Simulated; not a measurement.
## C (Fd-3m, 2 atoms in the cell): ε∞ across the axis, mean against strain, fitted and tested on a withheld row

System: C (Fd-3m, 2 atoms in the cell), 2 C in the cell. From the study “C (Fd-3m, 2 atoms in the cell) under biaxial strain in the (001) plane”.

Method: DFT PBE, scalar-relativistic, plane waves, PAW; PAW set soft_1. Settings shared by all rows: cutoff 420 eV, 12×12×12 k-mesh. Only the zone centre was solved, so an instability at another wavevector cannot show here.

Stress is positive in compression; energies are extrapolated to zero smearing, and E0 is that at rest; the axis is the normal of the plane; the edges not held and the atoms are relaxed in each cell.

Computed values, one withheld:

| strain (%) | ε∞ across the axis, mean |
| --- | --- |
| -4 | ? |
| -3 | 5.6439 |
| -2 | 5.7092 |
| -1 | 5.7781 |
| 0 | 5.8506 |
| 1 | 5.9269 |
| 2 | 6.0070 |
| 3 | 6.0911 |
| 4 | 6.1794 |

What ε∞ across the axis, mean should the row at strain = -4 % hold? Fit a suitable law to the other rows.

**Law.** No simple law fixes how ε∞ follows the strain; it is smooth while the state stays the same, so a cubic is fitted. In symbols, ε∞ = c0 + c1 x + c2 x² + c3 x³, x in %.

**Fit.** Least squares on 8 rows gives c0 = 5.8506, c1 = 0.074365, c2 = 0.0018788 and c3 = 1.9697e-5.

| strain (%) | computed | fit | computed − fit |
| --- | --- | --- | --- |
| -3 | 5.6439 | 5.64388 | 0.00002 |
| -2 | 5.7092 | 5.70923 | -0.00003 |
| -1 | 5.7781 | 5.77809 | 0.00001 |
| 0 | 5.8506 | 5.85060 | 0.00000 |
| 1 | 5.9269 | 5.92686 | 0.00004 |
| 2 | 6.0070 | 6.00700 | 0.00000 |
| 3 | 6.0911 | 6.09114 | -0.00004 |
| 4 | 6.1794 | 6.17938 | 0.00002 |

At zero strain ε∞ changes by 1.27 % for each percent of strain.

**Prediction.** At strain = -4 % the law predicts 5.58194. The computed value is 5.5823, 0.00036 above the prediction (under 0.1 % of it). The row lies beyond the fitted rows, so this is an extrapolation. The miss is 16 times the rms residual of the fit, 0.00002.

Measured cost of this study's runs, whether or not they are used above (PBE, C, 2 atoms, k-mesh 12×12×12, cutoff 420 eV), all on 4 threads of Arm Neoverse V2, shared host:

| run | runs | wall time |
| --- | --- | --- |
| cell relaxation | 10 | 0.68 to 1.9 s each |
| DFPT phonons | 9 | 5 to 16 s each |

[Hosts, paths, dates, database ids (printed as entryN), source tags and the programs' standing remarks are cut or masked in the printed files.]
